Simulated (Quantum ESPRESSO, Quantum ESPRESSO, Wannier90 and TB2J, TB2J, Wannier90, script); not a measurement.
**TB2J couplings of CoO against self-consistent energies**

Aim: exchange couplings of CoO from a Wannier model, and a test of them on the energies of other orders.

Main program and level: Quantum ESPRESSO, Wannier90 and TB2J; PBE, plane waves, collinear spins.

### 1. Set-up

It takes space group I4/mmm (No. 139, tetragonal). Conventional cell: a = 3.016 Å, b = 3.016 Å, c = 4.214 Å, α = 90.00°, β = 90.00°, γ = 90.00°. Nearest to Co lie 6 O at 2.11 to 2.13 Å. Nearest to O lie 6 Co at 2.11 to 2.13 Å. Farther neighbours and most contacts between anions are not listed.

The cell is taken from the Crystallography Open Database. 

### 2. Self-consistent run

Isotropic couplings come from the two spin channels of a collinear state, so this run has no spin–orbit coupling. It also sets the energy scale for the windows.

Starting order: parallel moments.

The input, scf.in:

```
&control
  calculation = 'scf', prefix = 'w', outdir = './tmp', pseudo_dir = './pseudo'
/
&system
  ibrav = 0, nat = 2, ntyp = 2
  ecutwfc = 82
  occupations = 'smearing', smearing = 'fd', degauss = 0.003675
  nbnd = 17
  nspin = 2
  starting_magnetization(1) = 0.265
/
&electrons
  conv_thr = 1e-09, mixing_beta = 0.1, mixing_mode = 'plain', electron_maxstep = 100
/
CELL_PARAMETERS angstrom
 -1.50800000 1.50800000 2.10724754
 1.50800000 -1.50800000 2.10724754
 1.50800000 1.50800000 -2.10724754
ATOMIC_SPECIES
 Co 1.0 Co.upf
 O 1.0 O.upf
ATOMIC_POSITIONS crystal
 Co 0.00000000 0.00000000 0.00000000
 O 0.50000000 0.50000000 0.00000000
K_POINTS automatic
 7 7 7 0 0 0
```

On the command line:

```sh
OMP_NUM_THREADS=1 mpirun -n 4 pw.x -nk 4 -in scf.in > scf.out
```

Numbers of over 12 decimals in the logs are rounded to 6 here.

What it wrote:

```text
[excerpt: banner, timings and solver notes left out]
Program PWSCF v.7.5 starts
     bravais-lattice index     =            0
     lattice parameter (alat)  =       5.6656  a.u.
     unit-cell volume          =     129.3525 (a.u.)^3
     number of atoms/cell      =            2
     number of atomic types    =            2
     number of electrons       =        23.00
     number of Kohn-Sham states=           17
     kinetic-energy cutoff     =      82.0000  Ry
     charge density cutoff     =     328.0000  Ry
     scf convergence threshold =      1.0E-09
     mixing beta               =       0.1000
     number of iterations used =            8  plain     mixing
     Exchange-correlation= PBE
                           (   1   4   3   4   0   0   0)
     celldm(1)=   5.665593  celldm(2)=   0.000000  celldm(3)=   0.000000
     celldm(4)=   0.000000  celldm(5)=   0.000000  celldm(6)=   0.000000
     crystal axes: (cart. coord. in units of alat)
               a(1) = (  -0.502985   0.502985   0.702860 )
               a(2) = (   0.502985  -0.502985   0.702860 )
               a(3) = (   0.502985   0.502985  -0.702860 )
     reciprocal axes: (cart. coord. in units 2 pi/alat)
               b(1) = (  0.000000  0.994066  0.711379 )
               b(2) = (  0.994066  0.000000  0.711379 )
               b(3) = (  0.994066  0.994066  0.000000 )
     PseudoPot. # 1 for Co read from file:
     ./pseudo/Co.upf
     Pseudo is Norm-conserving + core correction, Zval = 17.0
     Generated using ONCVPSP code by D. R. Hamann
     PseudoPot. # 2 for O  read from file:
     ./pseudo/O.upf
     Pseudo is Norm-conserving + core correction, Zval =  6.0
     Generated using ONCVPSP code by D. R. Hamann
     atomic species   valence    mass     pseudopotential
     Co               17.00     1.00000     Co( 1.00)
     O                 6.00     1.00000     O ( 1.00)
     Starting magnetic structure
     atomic species   magnetization
     Co              0.265
     O               0.000
     16 Sym. Ops., with inversion, found
   Cartesian axes
     site n.     atom                  positions (alat units)
         1        Co     tau(   1) = (   0.0000000   0.0000000   0.0000000  )
         2        O      tau(   2) = (   0.0000000   0.0000000   0.7028603  )
     number of k points=    40  Fermi-Dirac smearing, width (Ry)=  0.0037
[... cut ...]
          k =-0.8521-0.1420-0.1016 (  1633 PWs)   bands (ev):
   -79.8202 -43.0597 -43.0162 -43.0116  -4.0225   7.9856   9.5042   9.7488
    13.1262  14.3785  14.5121  15.2034  15.8124  22.1011  24.6429  25.5216
    29.1305
          k = 0.0000 0.5680-0.0000 (  1620 PWs)   bands (ev):
   -79.8208 -43.0475 -43.0270 -43.0031  -4.0917   7.7291   8.9509   9.7758
    14.0515  14.1437  14.4104  15.3357  16.8607  22.1499  24.5147  25.0154
    29.4613
          k = 0.1420 0.7100-0.0000 (  1624 PWs)   bands (ev):
   -79.8201 -43.0551 -43.0232 -43.0097  -3.9632   8.4753   8.4941   9.5996
    13.7337  14.1268  14.5009  15.3287  16.0549  23.2390  24.2980  24.8063
    28.4035
          k =-0.0000-0.0000 0.6098 (  1636 PWs)   bands (ev):
   -79.8202 -43.0635 -43.0119 -43.0119  -4.0933   7.8317  10.4374  10.4374
    12.1266  14.5124  14.5124  14.8651  15.3769  21.0840  24.7601  26.5931
    30.5447
          k =-0.0000 0.8521-0.0000 (  1632 PWs)   bands (ev):
   -79.8200 -43.0631 -43.0160 -43.0113  -4.0066   7.9801   9.5689  10.2377
    12.6605  14.4422  14.5001  15.2906  15.3975  21.5397  24.6732  25.7555
    30.3608
     the Fermi energy is    14.3445 ev
!    total energy              =    -339.06487644 Ry
     estimated scf accuracy    <          6.9E-11 Ry
     smearing contrib. (-TS)   =      -0.00227444 Ry
     internal energy E=F+TS    =    -339.06260200 Ry
     The total energy is F=E-TS. E is the sum of the following terms:
     one-electron contribution =    -152.20857946 Ry
     hartree contribution      =      90.91709362 Ry
     xc contribution           =     -64.47868030 Ry
     ewald contribution        =    -213.29243586 Ry
     total magnetization       =     2.99 Bohr mag/cell
     absolute magnetization    =     3.01 Bohr mag/cell
     convergence has been achieved in  21 iterations
     XML data file, charge density, pseudopotentials, collected wavefunctions
     Called by init_run:
     Called by electrons:
     Called by c_bands:
     Called by *egterg:
     Called by h_psi:
                                        0.00s GPU  (    1228 calls)
     General routines
     Parallel routines
=------------------------------------------------------------------------------=
   JOB DONE.
=------------------------------------------------------------------------------=
=------------------------------------------------------------------------------=
   JOB DONE.
=------------------------------------------------------------------------------=
```

Run time: 21 s. Hardware: 4 MPI ranks of Arm Neoverse V1, shared host.

This step gave:

```yaml
fermi_energy: 14.34 eV
magnetization: 2.99 μB
absolute_magnetization: 3.01 μB
```

Spin moment in the sphere by atom:

```csv
atom,spin moment in the sphere (μB)
Co1,2.52
O2,0.35
```

The run ends ferromagnetic, in the typed pattern.

### 3. Non-self-consistent run

This interface needs every point of a uniform mesh, without symmetry, and many empty states for the outer window.

The input, nscf.in:

```
&control
  calculation = 'nscf', prefix = 'w', outdir = './tmp', pseudo_dir = './pseudo', verbosity = 'low'
/
&system
  ibrav = 0, nat = 2, ntyp = 2
  ecutwfc = 82
  occupations = 'smearing', smearing = 'fd', degauss = 0.003675
  nbnd = 21
  nspin = 2
  starting_magnetization(1) = 0.265
  nosym = .true., noinv = .true.
/
&electrons
  conv_thr = 1e-09, mixing_beta = 0.1, mixing_mode = 'plain', electron_maxstep = 100, diago_full_acc = .true.
/
CELL_PARAMETERS angstrom
 -1.50800000 1.50800000 2.10724754
 1.50800000 -1.50800000 2.10724754
 1.50800000 1.50800000 -2.10724754
ATOMIC_SPECIES
 Co 1.0 Co.upf
 O 1.0 O.upf
ATOMIC_POSITIONS crystal
 Co 0.00000000 0.00000000 0.00000000
 O 0.50000000 0.50000000 0.00000000
K_POINTS crystal
216
 0.0000000000 0.0000000000 0.0000000000 0.00462963
 0.0000000000 0.0000000000 0.1666666667 0.00462963
 0.0000000000 0.0000000000 0.3333333333 0.00462963
 ... (the rest of the uniform mesh)
```

On the command line:

```sh
OMP_NUM_THREADS=1 mpirun -n 4 pw.x -nk 4 -in nscf.in > nscf.out
```

What it wrote:

```text
[excerpt: banner, timings and solver notes left out]
[banner, memory and clock lines left out]
     bravais-lattice index     =            0
     lattice parameter (alat)  =       5.6656  a.u.
     unit-cell volume          =     129.3525 (a.u.)^3
     number of atoms/cell      =            2
     number of atomic types    =            2
     number of electrons       =        23.00
     number of Kohn-Sham states=           21
     kinetic-energy cutoff     =      82.0000  Ry
     charge density cutoff     =     328.0000  Ry
[...]
new r_m :   0.2899 (alat units)  1.6426 (a.u.) for type    2
     The potential is recalculated from file :
     ./tmp/w.save/charge-density
     Starting wfcs are   14 randomized atomic wfcs +    7 random wfcs
     Band Structure Calculation
     End of band structure calculation
     Number of k-points >= 100: set verbosity='high' to print the bands.
     the Fermi energy is    14.3426 ev
     (compare with:    14.3445 eV, computed in scf)
     XML data file, pseudopotentials, collected wavefunctions
                                        0.00s GPU  (    3618 calls)
                                        0.00s GPU  (    3618 calls)
```

It took 42 s on 4 MPI ranks.

### 4. The interface to Wannier90, spin up

Overlaps and projections are written for Wannier90; the same call with spin_component = 'down' serves the other channel.

The input, pw2wan.in:

```
&inputpp
  outdir = './tmp', prefix = 'w', seedname = 'w_up'
  write_mmn = .true., write_amn = .true., spin_component = 'up'
/
```

On the command line:

```sh
OMP_NUM_THREADS=1 mpirun -n 4 pw2wannier90.x -in pw2wan.in > pw2wannier90_up.out
```

What it wrote:

```text
[excerpt: banner, timings and solver notes left out]
[banner, memory and clock lines left out]
     Reading nscf_save data
     ./tmp/w.save/
     IMPORTANT: XC functional enforced from input :
     Exchange-correlation= PBE
                           (   1   4   3   4   0   0   0)
     Any further DFT definition will be discarded
     Please, verify this is what you really want
     Reading collected, re-writing distributed wavefunctions
      Spin CASE ( up )
  Wannier mode is: standalone
  -----------------
  *** Reading nnkp
  -----------------
[...]
0.000000    0.000000    0.000000  2  2  1    1.000000
[... cut ...]
  Reading data about k-point neighbours
  All neighbours are found
  Opening pp-files
  *** Compute  A projections
  Number of local k points =      432
     431     432
  AMN calculated
  ---------------
  *** Compute  M
  ---------------
  Number of local k points =      432
     431     432
  MMN calculated
  *** Orbital terms are not computed
  *** SHC terms are not computed
  ----------------
  *** Write bands
  ----------------
  *** Plot info is not printed
  *** Parity info is not printed
  ------------
  *** Stop pp
  ------------
     Internal routines:
     Internal routines:
```

Run time: 15 s. Hardware: 4 MPI ranks.

### 5. Wannier90, spin up

The subspace is chosen for smoothness across the zone with the frozen states kept; with no localisation steps the functions are the projections of the trial orbitals on that subspace.

The input, w_up.win:

```
num_wann = 10
num_bands = 17
exclude_bands = 1-4
dis_win_max = 36.14
dis_froz_max = 17.34
dis_num_iter = 100
dis_conv_tol = 1e-7
dis_mix_ratio = 0.8
num_iter = 0
conv_tol = 1e-6
conv_window = 4
num_print_cycles = 50
guiding_centres = true
write_hr = true
write_xyz = true
begin projections
f=0.000000,0.000000,0.000000:s;d
f=0.500000,0.500000,0.000000:s;p
end projections
begin unit_cell_cart
ang
 -1.50800000 1.50800000 2.10724754
 1.50800000 -1.50800000 2.10724754
 1.50800000 1.50800000 -2.10724754
end unit_cell_cart
begin atoms_frac
Co 0.00000000 0.00000000 0.00000000
O 0.50000000 0.50000000 0.00000000
end atoms_frac
mp_grid = 6 6 6
begin kpoints
 0.0000000000 0.0000000000 0.0000000000
 0.0000000000 0.0000000000 0.1666666667
 0.0000000000 0.0000000000 0.3333333333
 ... (the rest of the uniform mesh)
end kpoints
```

On the command line:

```sh
OMP_NUM_THREADS=1 mpirun -n 4 wannier90.x w_up > wannier90_up.out
```

What it wrote:

```text
[excerpt: banners, tables of k-points and intermediate centres left out]
                                    SYSTEM
                                    ------
                              Lattice Vectors (Ang)
                    a_1    -1.508000   1.508000   2.107248
                    a_2     1.508000  -1.508000   2.107248
                    a_3     1.508000   1.508000  -2.107248
                   Unit Cell Volume:      19.16806  (Ang^3)
                        Reciprocal-Space Vectors (Ang^-1)
                    b_1     0.000000   2.083284   1.490851
[...]
 All done: wannier90 exiting
```

Numbers from this step:

* gauge-invariant spread: 5.699 Å²
* diagonal spread: 0 Å²
* off-diagonal spread: 1.514 Å²
* total spread: 7.213 Å²

Interpolated by postw90 (geninterp) along a path through the zone, the model misses the run's bands near the Fermi energy by 19 meV r.m.s. (91 meV at most).

### 6. Wannier90, spin down

w_dn.win is the same file as w_up.win; the overlaps are those of the other spin channel.

On the command line:

```sh
OMP_NUM_THREADS=1 mpirun -n 4 wannier90.x w_dn > wannier90_dn.out
```

What it wrote:

```text
[excerpt: banners, tables of k-points and intermediate centres left out]
                                    SYSTEM
                                    ------
                              Lattice Vectors (Ang)
                    a_1    -1.508000   1.508000   2.107248
                    a_2     1.508000  -1.508000   2.107248
                    a_3     1.508000   1.508000  -2.107248
                   Unit Cell Volume:      19.16806  (Ang^3)
                        Reciprocal-Space Vectors (Ang^-1)
                    b_1     0.000000   2.083284   1.490851
[...]
 All done: wannier90 exiting
```

Numbers from this step:

| Property | Result |
| --- | --- |
| gauge-invariant spread | 6.083 Å² |
| diagonal spread | 0 Å² |
| off-diagonal spread | 1.507 Å² |
| total spread | 7.590 Å² |

Interpolated by postw90 (geninterp) along a path through the zone, the model misses the run's bands near the Fermi energy by 2 meV r.m.s. (11 meV at most).

### 7. Couplings by TB2J, mesh 11×11×11

TB2J builds Green's functions from the two spin models and rotates the on-site exchange splitting of each magnetic atom.

On the command line:

```sh
OMP_NUM_THREADS=1 wann2J.py --posfile POSCAR --efermi 14.3445 --kmesh 11 11 11 --elements Co --prefix_up w_up --prefix_down w_dn --emin -21.5 --nz 60 --rcut 8 --np 1 --output_path TB2J_results > tb2j.out
```

What it wrote:

```text
TB2J version 0.9.22
Copyright (C) 2018-2026  TB2J group.
This software is distributed with the 2-Clause BSD License, without any warranty. For more details, see the LICENSE file delivered with this software.
Reading atomic structure from file ./POSCAR.
Reading Wannier90 hamiltonian: spin up.
Reading Wannier90 hamiltonian: spin down.
Starting to calculate exchange.
Using CPU for calculation.
starting to prepare eigenvalues and eigenvectors for 1331 k-points...
Finished preparing eigenvalues and eigenvectors.
starting to prepare eigenvalues and eigenvectors for 1331 k-points...
Finished preparing eigenvalues and eigenvectors.
A gap is found at -20.806810, set emin to it.
Green's function Calculation started.
All calculation finished. The results are in TB2J_results directory.
```

The first shells (meV; mean, least and largest); the sums below use all pairs:

```csv
pair,distance (Å),pairs,mean,least,largest
Co-Co,2.998,8,3.03,3.03,3.03
Co-Co,3.016,4,2.38,2.38,2.38
Co-Co,4.214,2,-22.0,-22.0,-22.0
Co-Co,4.265,4,-21.7,-21.7,-21.7
Co-Co,5.182,8,0.115,0.115,0.115
Co-Co,5.214,16,0.119,0.119,0.119
Co-Co,5.996,8,0.969,0.969,0.969
Co-Co,6.032,4,0.638,0.638,0.638
```

A run on the coarser mesh 7×7×7 gave 3.12 meV for the first shell, close to this value; farther shells can move more.

(Continued in part 2 of 2.)

[Logs and program files are shortened in this print: banners, set-up blocks, solver, clock and traceback lines can be left out without a mark of their own.]

[Logs are printed without paths, hosts, clocks, repeated set-up lines and the standing remarks that a program may print on its own settings, such as how far it seeks lower states.]

[Hosts, paths, dates, database ids (printed as entryN), source tags and the programs' standing remarks are cut or masked in the printed files.]

[Where a cell is said to come from a database of computed structures, the database is the Materials Project.]

[Lattice constants of own cells that a recipe calls measured were typed without a cited source.]
